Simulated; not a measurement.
# Bi2Te3 (Tellurobismuthite): spin-orbit coupling beyond the local functionals

Aim: the spin-orbit change of the gap of Bi2Te3 (Tellurobismuthite).

Main program and level: unnamed code; density functionals with and without spin-orbit coupling, plane waves, PAW.

**The experiments to reproduce.**

- Gap 0.17 eV: experimental band gap; bulk crystal (literature value for pristine bulk) (quoted in “Vacancy and Antisite-Induced Ferromagnetism in Liquid-Phase Exfoliated Bi2Te3”, 2024, arxiv:2412.10539).

- Gap 145 meV: indirect bulk gap, separation between bulk valence band and bulk conduction band from ARPES; ARPES (He I, 21.2 eV); 300 K; film (10 quintuple layer MBE film, air-exposed for 5 min so that the conduction band is occupied) on BaF2 (111) (“Intrinsic conduction through topological surface states of insulating Bi2Te3 epitaxial thin films”, 2014, arxiv:1410.1356).

- Gap 175 ± 10 meV: direct gap in the mirror planes; Landau level spectroscopy, quoted from earlier work; film (quoted in “Electronic band structure of Sb2Te3”, 2023, arxiv:2312.07402).

- Gap 0.14 eV: indirect optical gap from Tauc plot; FTIR optical absorption; 300 K; ceramic (individual Bi2Te3) (“Metavalently bonded tellurides: the essence of improved thermoelectric performance in elemental Te”, 2024, pmc:11014947).

- Gap 0.15 eV: experimental band gap, approximate, quoted from earlier work; bulk crystal (quoted in “Free-electron creation at the 60° twin boundary in Bi2Te3”, 2016, pmc:4990697).

This is a selection; 1 further report is not listed.

## (1) The starting structure

It takes space group R-3m (No. 166, trigonal). The conventional cell has a = 4.386 Å, b = 4.386 Å, c = 30.497 Å, α = 90.00°, β = 90.00°, γ = 120.00°. Nearest to Bi lie 6 Te at 3.07 to 3.25 Å. Te has 6 Bi at 3.25 Å nearest. Nearest to Te lie 3 Bi at 3.07 Å. Farther neighbours and most contacts between anions are not listed.

The cell and positions come from the Crystallography Open Database and are kept as given unless a step says otherwise. Spin-orbit coupling is left out unless a step names it. The default PAW set here is soft_2. Its files were made with PBE.

## (2) HSE06, 4×4×4 mesh

This step: DFT, HSE06, plane waves, PAW.

input.yaml reads:

```yaml
crystal:
  lattice:
    - [2.193, 1.2661291403, 10.1656666667]
    - [-2.193, 1.2661291403, 10.1656666667]
    - [0.0, -2.5322582807, 10.1656666667]
  atoms:
    - { symbol: Bi, position: [0.4, 0.4, 0.4] }
    - { symbol: Bi, position: [0.6, 0.6, 0.6] }
    - { symbol: Te, position: [0.0, 0.0, 0.0] }
    - { symbol: Te, position: [0.2095, 0.2095, 0.2095] }
    - { symbol: Te, position: [0.7905, 0.7905, 0.7905] }
kpoints:
  mp_grid: { grid: [4, 4, 4] }
  band_path:
    path:
      - [0.0, 0.0, 0.0]
      - [0.5, 0.5, 0.5]
      - [0.82299161, 0.17700839, 0.5]
      - [0.5, -0.17700839, 0.17700839]
      - [0.5, 0.0, 0.0]
      - [0.3385042, -0.3385042, 0.0]
      - [0.6614958, 0.0, 0.3385042]
      - [0.5, 0.0, 0.5]
    npoints: 1
hamiltonian:
  xc: hse06
scf:
  occupations: { method: fixed }
  n_extra_bands: 5
output:
  eigenvalues: true
```

Command:

```sh
$ dft run input.yaml --threads 3 --pin off --max-ram 92160MiB --backend cuda --events-out ev --progress --plain --runs-dir out --devices 1 --max-vram 13GiB
```

Numbers of over 12 decimals in the logs are rounded to 6 here.

What it wrote:

```text
basis.fft_grid_basis auto: the FFT boxes are laid along the combinations [[1, 0, -1], [0, 1, -1], [0, 0, 1]] of the cell's own vectors, 4.386, 4.386 and 10.476 Å long. The dense box has 30×30×72 points. Along the cell's own vectors, as sized, it would have 72×72×72, 5.76 times as many. Of the 12 symmetry operations that the crystal satisfies within crystal.symmetry.tolerance (time reversal apart; of a slab, those tha [...]
scf.n_extra_bands = 5 over 39 filled bands (N_el = 78.0): the run solves 44 bands
GPUs: using 1 of 1 available (devices: 1).
Engine: dft, x86_64-unknown-linux-gnu
Pseudopotentials: kind: paw
Pseudopotential: Bi, paw, valence charge 15, recommended cutoff 420 eV (normal), Bi.paw
Pseudopotential: Te, paw, valence charge 16, recommended cutoff 420 eV (normal), Te.paw
Functional definition: HSE06
  parameter a = 0.25
  parameter omega = 0.11/bohr
  exchange = pbe_x - a*pbe_x_sr(omega) + a*exact_x_sr(omega)
  correlation = pbe_c
davidson cushion auto → on  (no smearing: the cushion is to keep the highest requested band from converging to the state above it; pin scf.eigensolver.cushion to override)
device memory: the entry about to start is reckoned to put 2.5 GiB on a device that reports 44.7 GiB free (of which the cap on the GPU budget leaves the run 13.0 GiB)
GPU FFT provider: cuFFT
GPU libraries: cuBLAS 13.8.2, cuFFT 12.4.0, cuSOLVER 12.3.4
Crystal: 5 atoms, lattice volume = 169.357 Å³
Basis set: ecut = 420 eV, 3345 PW (Γ), FFT grids on a1−a3, a2−a3, a3
Bands: 44, of which v1, the nominal top of the filled ones, is band 39 counted from 1 (38 counted from 0)
Symmetry: 12 space group operations
Space group: R-3m (ITA 166), of the structure as read, at distance tolerance 5.5e-5 Å
k-points: 13 of 64
Non-local potential: Bi, projectors of the file, l = 0: 2, l = 1: 2, l = 2: 2, l = 3: 2
Non-local potential: Te, projectors of the file, l = 0: 2, l = 1: 2, l = 2: 2, l = 3: 2
PAW form: soft (Blöchl's): semilocal exchange-correlation on the pseudo side does not see the compensation charge
PAW frozen core: Bi, regenerated for the run's functional, and the local potential with it (the file was generated under x = pbe(κ = 0.804, μ = 0.219515), c = pbe(β = 0.066725))
PAW frozen core: Te, regenerated for the run's functional, and the local potential with it (the file was generated under x = pbe(κ = 0.804, μ = 0.219515), c = pbe(β = 0.066725))
PAW one-centre angular grid: Bi, 590 points (default); XC on 64 Gauss nodes
PAW one-centre angular grid: Te, 590 points (default); XC on 64 Gauss nodes
Initial density: superposition of atomic densities (neutral atoms: chi_scale 0, normalization atom), corrected by the library's trained network
Initial wavefunctions: pseudopotential atomic-orbital guess
GPU buffer pool allocated for 64800 grid points (all kernels)
[...]
Frozen-core exchange: fock
SCF iter   1: F=—  HF=-45754.817588 eV  |F-HF|=—  |Δ(HF+E_count)|=         —  Δρ=3.53e-5  dr2=1.44e-5  ethr=1.12e-6  ⟨swp⟩=2.2  Hψ=1263  notcnv=0
preconditioner: auto → none  [insulator: Δε(μ)=0.641 eV  Ē_g=8.586 eV  n_scr=42 (ndim 8)  ℏωp=15.1 eV  f_vac=0.014]
iter 2 solved again at ethr=2.04e-10 eV; its pass at ethr=1.34e-8 eV (dr2=1.59e-7 eV) is discarded
SCF iter   2: F=—  HF=-45754.817587 eV  |F-HF|=—  |Δ(HF+E_count)|=   4.02e-7  Δρ=1.38e-5  dr2=4.00e-7  ethr=2.04e-10  ⟨swp⟩=4.0  Hψ=3428  notcnv=0
SCF iter   3: F=-45754.817588 eV  HF=-45754.817588 eV  |F-HF|=3.62e-8  |Δ(HF+E_count)|=   1.20e-6  Δρ=7.02e-6  dr2=8.58e-8  ethr=2.04e-10  ⟨swp⟩=4.9  Hψ=1823  notcnv=0  defer=1
SCF 3 converged in 3 iterations: F = -45754.817588 eV  dr2 = 8.58e-8
hybrid outer 2: dexx = +1.414e-6 eV, tail = 2.07e-7 eV, Δε = 3.02e-3 eV (about 2.23e-4 eV left of the loop's levels)
the search or the solves at the SCF's close seem to have found levels that the self-consistency loop had missed (the run counts 1). By its estimate they hold under 1e-12 electrons; where the run keeps them, the occupations were computed again with them
device memory: the entry about to start is reckoned to put 1.0 GiB on a device that reports 49.0 GiB free (of which the cap on the GPU budget leaves the run 13.0 GiB)
NSCF: frozen V_eff on 8 k-points
hybrid SCF converged: 2 outer / 11 inner (+6 warm-up), last move |dexx| = 1.41e-6 eV, tail = 2.07e-7 eV
Stability not checked: this state was not tested for a lower state beside it, because the functional holds exact exchange (a hybrid, or Hartree-Fock), whose exchange loop this test does not read (fock_operator; see scf.lower_state_search)
Free energy (F): -45754.817588 eV
Frozen-core exchange: fock
Harris-Foulkes:  -45754.817588 eV  (|F-HF|=3.62e-8)
Internal energy: -45754.817588 eV  (E = F + TS)
E sigma→0 (E₀):  -45754.817588 eV
Fermi energy:    9.072591 eV
--- Per-component energies (eV) ---
  E_band       = -1145.321421
  E_kinetic    = 1140.005075
  E_local      = -6857.347490  (includes V_loc(G=0)·N_el)
  E_nonlocal   = 190.817975
  E_hartree    = 3425.523902
  E_xc         = -544.096923
  E_vxc        = -482.285732  (∫ρ·V_xc dr)
  E_exx        = -205.030617  (= α·E_x^exact, valence–valence)
  E_paw        = -35262.425144  (= ΣΔE_a)
  E_vpaw       = -1577.491783  (= ΣTr[D̂ρ^β])
  E_aug_tail   = -0.001469  (compensation charges beyond the density's cutoff)
  E_ewald      = -7642.023672
  E_core_change = -0.239225  (= ΣΔE_core)
  E_smearing   = -0.000000  (= −TS)
  E_closure    = -0.000000  (closes the sum)
  Σ components = -45754.817588   (vs F -45754.817588, Δ=0.00e0)
--- Band table (eV; the first three rows and the last of 13) ---
  k-point 0: bands = [... 35 lower, 7.1065, 8.0245, 8.0245, 9.0726, 9.7140, 9.9997, 9.9997, 11.4824, ... 1 higher]
  k-point 1: bands = [... 35 lower, 6.8755, 7.9040, 8.0824, 8.3900, 10.4376, 10.8785, 10.8910, 12.0565, ... 1 higher]
  k-point 2: bands = [... 35 lower, 5.7790, 6.3787, 7.9678, 8.4911, 9.9884, 10.4451, 12.2993, 12.3253, ... 1 higher]
  k-point 12: bands = [... 35 lower, 7.4711, 7.7182, 7.7182, 8.6462, 10.2365, 10.5176, 10.5176, 11.0929, ... 1 higher]
```

Wall time 46 s (1 × NVIDIA H100 80GB HBM3 (shared by 6 runs) with 3 threads of AMD EPYC 7R13 (Zen 3), shared host); peak memory 1.9 GiB; 77 s of CPU time.

Numbers from this step:

```
gap                     : 0.6414 eV
valence top at          : Γ
conduction bottom at    : Γ
least direct gap        : 0.6414 eV
exact-exchange fraction : 0.25
```

The gap is direct, at Γ.

## (3) HSE06+SOC, 4×4×4 mesh

The many-body steps leave out spin-orbit coupling, so its effect is taken from a two-component run, with twice the bands.

This step: DFT, HSE06 with spin-orbit coupling, plane waves, PAW.

Changes to input.yaml since step 2:

```diff
@@ -27,5 +27,12 @@
 scf:
-  occupations: { method: fixed }
-  n_extra_bands: 5
+  occupations: { method: fermi_dirac, width: 0.02 }
+  n_extra_bands: 10
+magnetization:
+  noncollinear: true
+  spin_orbit: true
 output:
   eigenvalues: true
+  write_density: true
+  write_potential: true
+  elf: true
+  volumetric_format: npy
```

What it wrote:

```text
[...]
GPUs: using 1 of 1 available (devices: 1).
[...]
non-collinear run that drives no moment, with spin-orbit: no starting moment large enough to seed its density (crystal.atoms[].spin), no starting occupations that ask for one, no magnetisation constraint and no magnetic field, so the semilocal B_xc is pinned to zero
[...]
GPU FFT provider: cuFFT
GPU libraries: cuBLAS 13.8.2, cuFFT 12.4.0, cuSOLVER 12.3.4
Crystal: 5 atoms, lattice volume = 169.357 Å³
Basis set: ecut = 420 eV, 3345 PW (Γ), FFT grids on a1−a2, a2, −a2+a3
Bands: 88, of which v1, the nominal top of the filled ones, is band 78 counted from 1 (77 counted from 0)
Symmetry: 12 space group operations + 12 with time reversal
[...]
k-points: 13 of 64
Projection manifold: j_resolved (fully-relativistic pseudo-atomic orbitals)
[...]
GPU buffer pool allocated for 64800 grid points (all kernels)
[...]
SCF iter   8: F=-45825.678273 eV  HF=-45825.678273 eV  |F-HF|=6.89e-7  |Δ(HF+E_count)|=   4.28e-6  Δρ=2.45e-5  dr2=1.01e-6  dr2_m=0.00e0 (ungated)  ethr=8.53e-9  |M|=0.00e0 ∫|m|=0.00e0 μB  |m|>n=0.0e0 m-floor=0.0e0 τ_xc=0.0e0  ⟨swp⟩=4.6  Hψ=3443  notcnv=0
SCF 1 stopped early in 8 iterations: F = -45825.678273 eV  dr2 = 1.01e-6
[...]
GPU FFT provider: cuFFT
GPU libraries: cuBLAS 13.8.2, cuFFT 12.4.0, cuSOLVER 12.3.4
Projection manifold: j_resolved (fully-relativistic pseudo-atomic orbitals)
[...]
GPU buffer pool allocated for 64800 grid points (all kernels)
[...]
Frozen-core exchange: fock
SCF iter   1: F=—  HF=-45773.090531 eV  |F-HF|=—  |Δ(HF+E_count)|=         —  Δρ=3.90e-3  dr2=2.67e-2  dr2_m=0.00e0 (ungated)  ethr=1.29e-8  |M|=0.00e0 ∫|m|=0.00e0 μB  |m|>n=0.0e0 m-floor=0.0e0 τ_xc=0.0e0  β_m=0.30  ⟨swp⟩=11.9  Hψ=7239  notcnv=0
[...]
SCF iter   6: F=-45773.096013 eV  HF=-45773.096014 eV  |F-HF|=1.19e-6  |Δ(HF+E_count)|=   6.01e-6  Δρ=1.79e-5  dr2=3.75e-6  dr2_m=0.00e0 (ungated)  ethr=1.29e-8  |M|=0.00e0 ∫|m|=0.00e0 μB  |m|>n=0.0e0 m-floor=0.0e0 τ_xc=0.0e0  ⟨swp⟩=3.8  Hψ=2520  notcnv=0
SCF 2 stopped early in 6 iterations: F = -45773.096013 eV  dr2 = 3.75e-6
hybrid outer 1: dexx = +1.452e-2 eV, tail = 1.63e-4 eV
GPU FFT provider: cuFFT
GPU libraries: cuBLAS 13.8.2, cuFFT 12.4.0, cuSOLVER 12.3.4
Projection manifold: j_resolved (fully-relativistic pseudo-atomic orbitals)
GPU buffer pool allocated for 64800 grid points (all kernels)
[...]
Frozen-core exchange: fock
SCF iter   1: F=—  HF=-45773.095765 eV  |F-HF|=—  |Δ(HF+E_count)|=         —  Δρ=3.73e-5  dr2=6.23e-6  dr2_m=0.00e0 (ungated)  ethr=1.04e-6  |M|=0.00e0 ∫|m|=0.00e0 μB  |m|>n=0.0e0 m-floor=0.0e0 τ_xc=0.0e0  β_m=0.30  ⟨swp⟩=4.8  Hψ=2429  notcnv=0
[...]
SCF iter   4: F=-45773.095766 eV  HF=-45773.095766 eV  |F-HF|=1.51e-8  |Δ(HF+E_count)|=   2.43e-8  Δρ=2.85e-6  dr2=2.46e-8  dr2_m=0.00e0 (ungated)  ethr=1.47e-10  |M|=0.00e0 ∫|m|=0.00e0 μB  |m|>n=0.0e0 m-floor=0.0e0 τ_xc=0.0e0  ⟨swp⟩=3.7  Hψ=2462  notcnv=0
SCF 3 converged in 4 iterations: F = -45773.095766 eV  dr2 = 2.46e-8
[...]
NSCF: frozen V_eff on 8 k-points
[...]
Magnetization: |M| = 0.0000 μB,  M = (+0.0000, +0.0000, +0.0000) μB
Absolute magnetization: 0.0000 μB (∫|m|)
  site 0: m = (+0.0000, +0.0000, +0.0000) μB, |m| = 0.0000 μB  (R = 1.27 Å)
  site 1: m = (+0.0000, +0.0000, +0.0000) μB, |m| = 0.0000 μB  (R = 1.27 Å)
  site 2: m = (+0.0000, +0.0000, +0.0000) μB, |m| = 0.0000 μB  (R = 1.34 Å)
  site 3: m = (+0.0000, +0.0000, +0.0000) μB, |m| = 0.0000 μB  (R = 1.27 Å)
  site 4: m = (+0.0000, +0.0000, +0.0000) μB, |m| = 0.0000 μB  (R = 1.27 Å)
Free energy (F): -45773.095766 eV
Frozen-core exchange: fock
[...]
Internal energy: -45773.095747 eV  (E = F + TS)
E sigma→0 (E₀):  -45773.095757 eV
Entropy (-TS):   -0.000018 eV (-0.004 meV/atom)
Fermi energy:    9.005231 eV
[...]
--- Band table (eV; the first three rows and the last of 13) ---
  k-point 0: bands = [... 74 lower, 8.3082, 8.3082, 8.5077, 8.5077, 9.2376, 9.2376, 10.0931, 10.0931, ... 6 higher]
  k-point 1: bands = [... 74 lower, 8.1116, 8.1116, 8.4780, 8.4780, 9.8055, 9.8055, 10.6925, 10.6925, ... 6 higher]
  k-point 2: bands = [... 74 lower, 7.8712, 7.8712, 8.6168, 8.6168, 9.5175, 9.5175, 10.7774, 10.7774, ... 6 higher]
  k-point 12: bands = [... 74 lower, 8.0020, 8.0020, 8.7758, 8.7758, 9.2350, 9.2350, 9.6833, 9.6833, ... 6 higher]
```

It took 3.9 min on 1 × NVIDIA H100 80GB HBM3 (shared by 6 runs) with 3 threads; peak memory 3.2 GiB.

This step gave:

```
gap                     : 0.3054 eV
valence top at          : k = (0.250, 0.250, -0.500)
conduction bottom at    : k = (0.250, 0.250, 0.250)
least direct gap        : 0.4465 eV
exact-exchange fraction : 0.25
```

The gap stands −0.34 eV against HSE06, and the valence top moves to (0.250, 0.250, -0.500), and the conduction bottom moves to (0.250, 0.250, 0.250).

## (4) Together

Times are wall times on 1 × NVIDIA H100 80GB HBM3 (shared by 6 runs) with 3 threads of AMD EPYC 7R13 (Zen 3), shared host, good to a factor of about two.

| level | gap (eV) | with coupling (eV) | change (eV) | time | with coupling |
| --- | --- | --- | --- | --- | --- |
| HSE06 | 0.64 | 0.31 | −0.34 | 46 s | 3.9 min |

## (5) Outcome

* HSE06: 0.64 eV
* HSE06+SOC: 0.31 eV

Spin-orbit coupling changes the gap by −0.34 eV and the least direct gap by −0.19 eV. With so narrow a gap beside heavy atoms the bands may invert, and the change is then no simple shift. Against experiment, by HSE06+SOC: the gap of 0.31 eV lies +0.14 eV from the measured 0.17 eV (kind not stated, quoted 2024); the gap of 0.31 eV lies +0.16 eV from the measured 145 meV (indirect, 300 K, on BaF2 (111), 2014); the direct gap of 0.45 eV lies +0.27 eV from the measured 175 ± 10 meV (direct, quoted 2023); the gap of 0.31 eV lies +0.17 eV from the measured 0.14 eV (indirect, 300 K, 2024); the gap of 0.31 eV lies +0.16 eV from the measured 0.15 eV (kind not stated, quoted 2016). An exciton line or allowed optical edge lies below the quasiparticle gap by the binding energy; a forbidden edge can push the onset above it. The lattice is static and excitons are left out.

[Paths, hosts, dates, memory and timing lines, banners, echoed tables and standing remarks are left out of the program output.]

[Logs are printed without paths, hosts, clocks, repeated set-up lines and the standing remarks that a program may print on its own settings, such as how far it seeks lower states.]

[Runs of the session that timed out or met a known fault of the program may be left out.]

[Cells called generated may have been cut or substituted from an entry of the Crystallography Open Database or the Materials Project.]

[Hosts, paths, dates, database ids (printed as entryN), source tags and the programs' standing remarks are cut or masked in the printed files.]
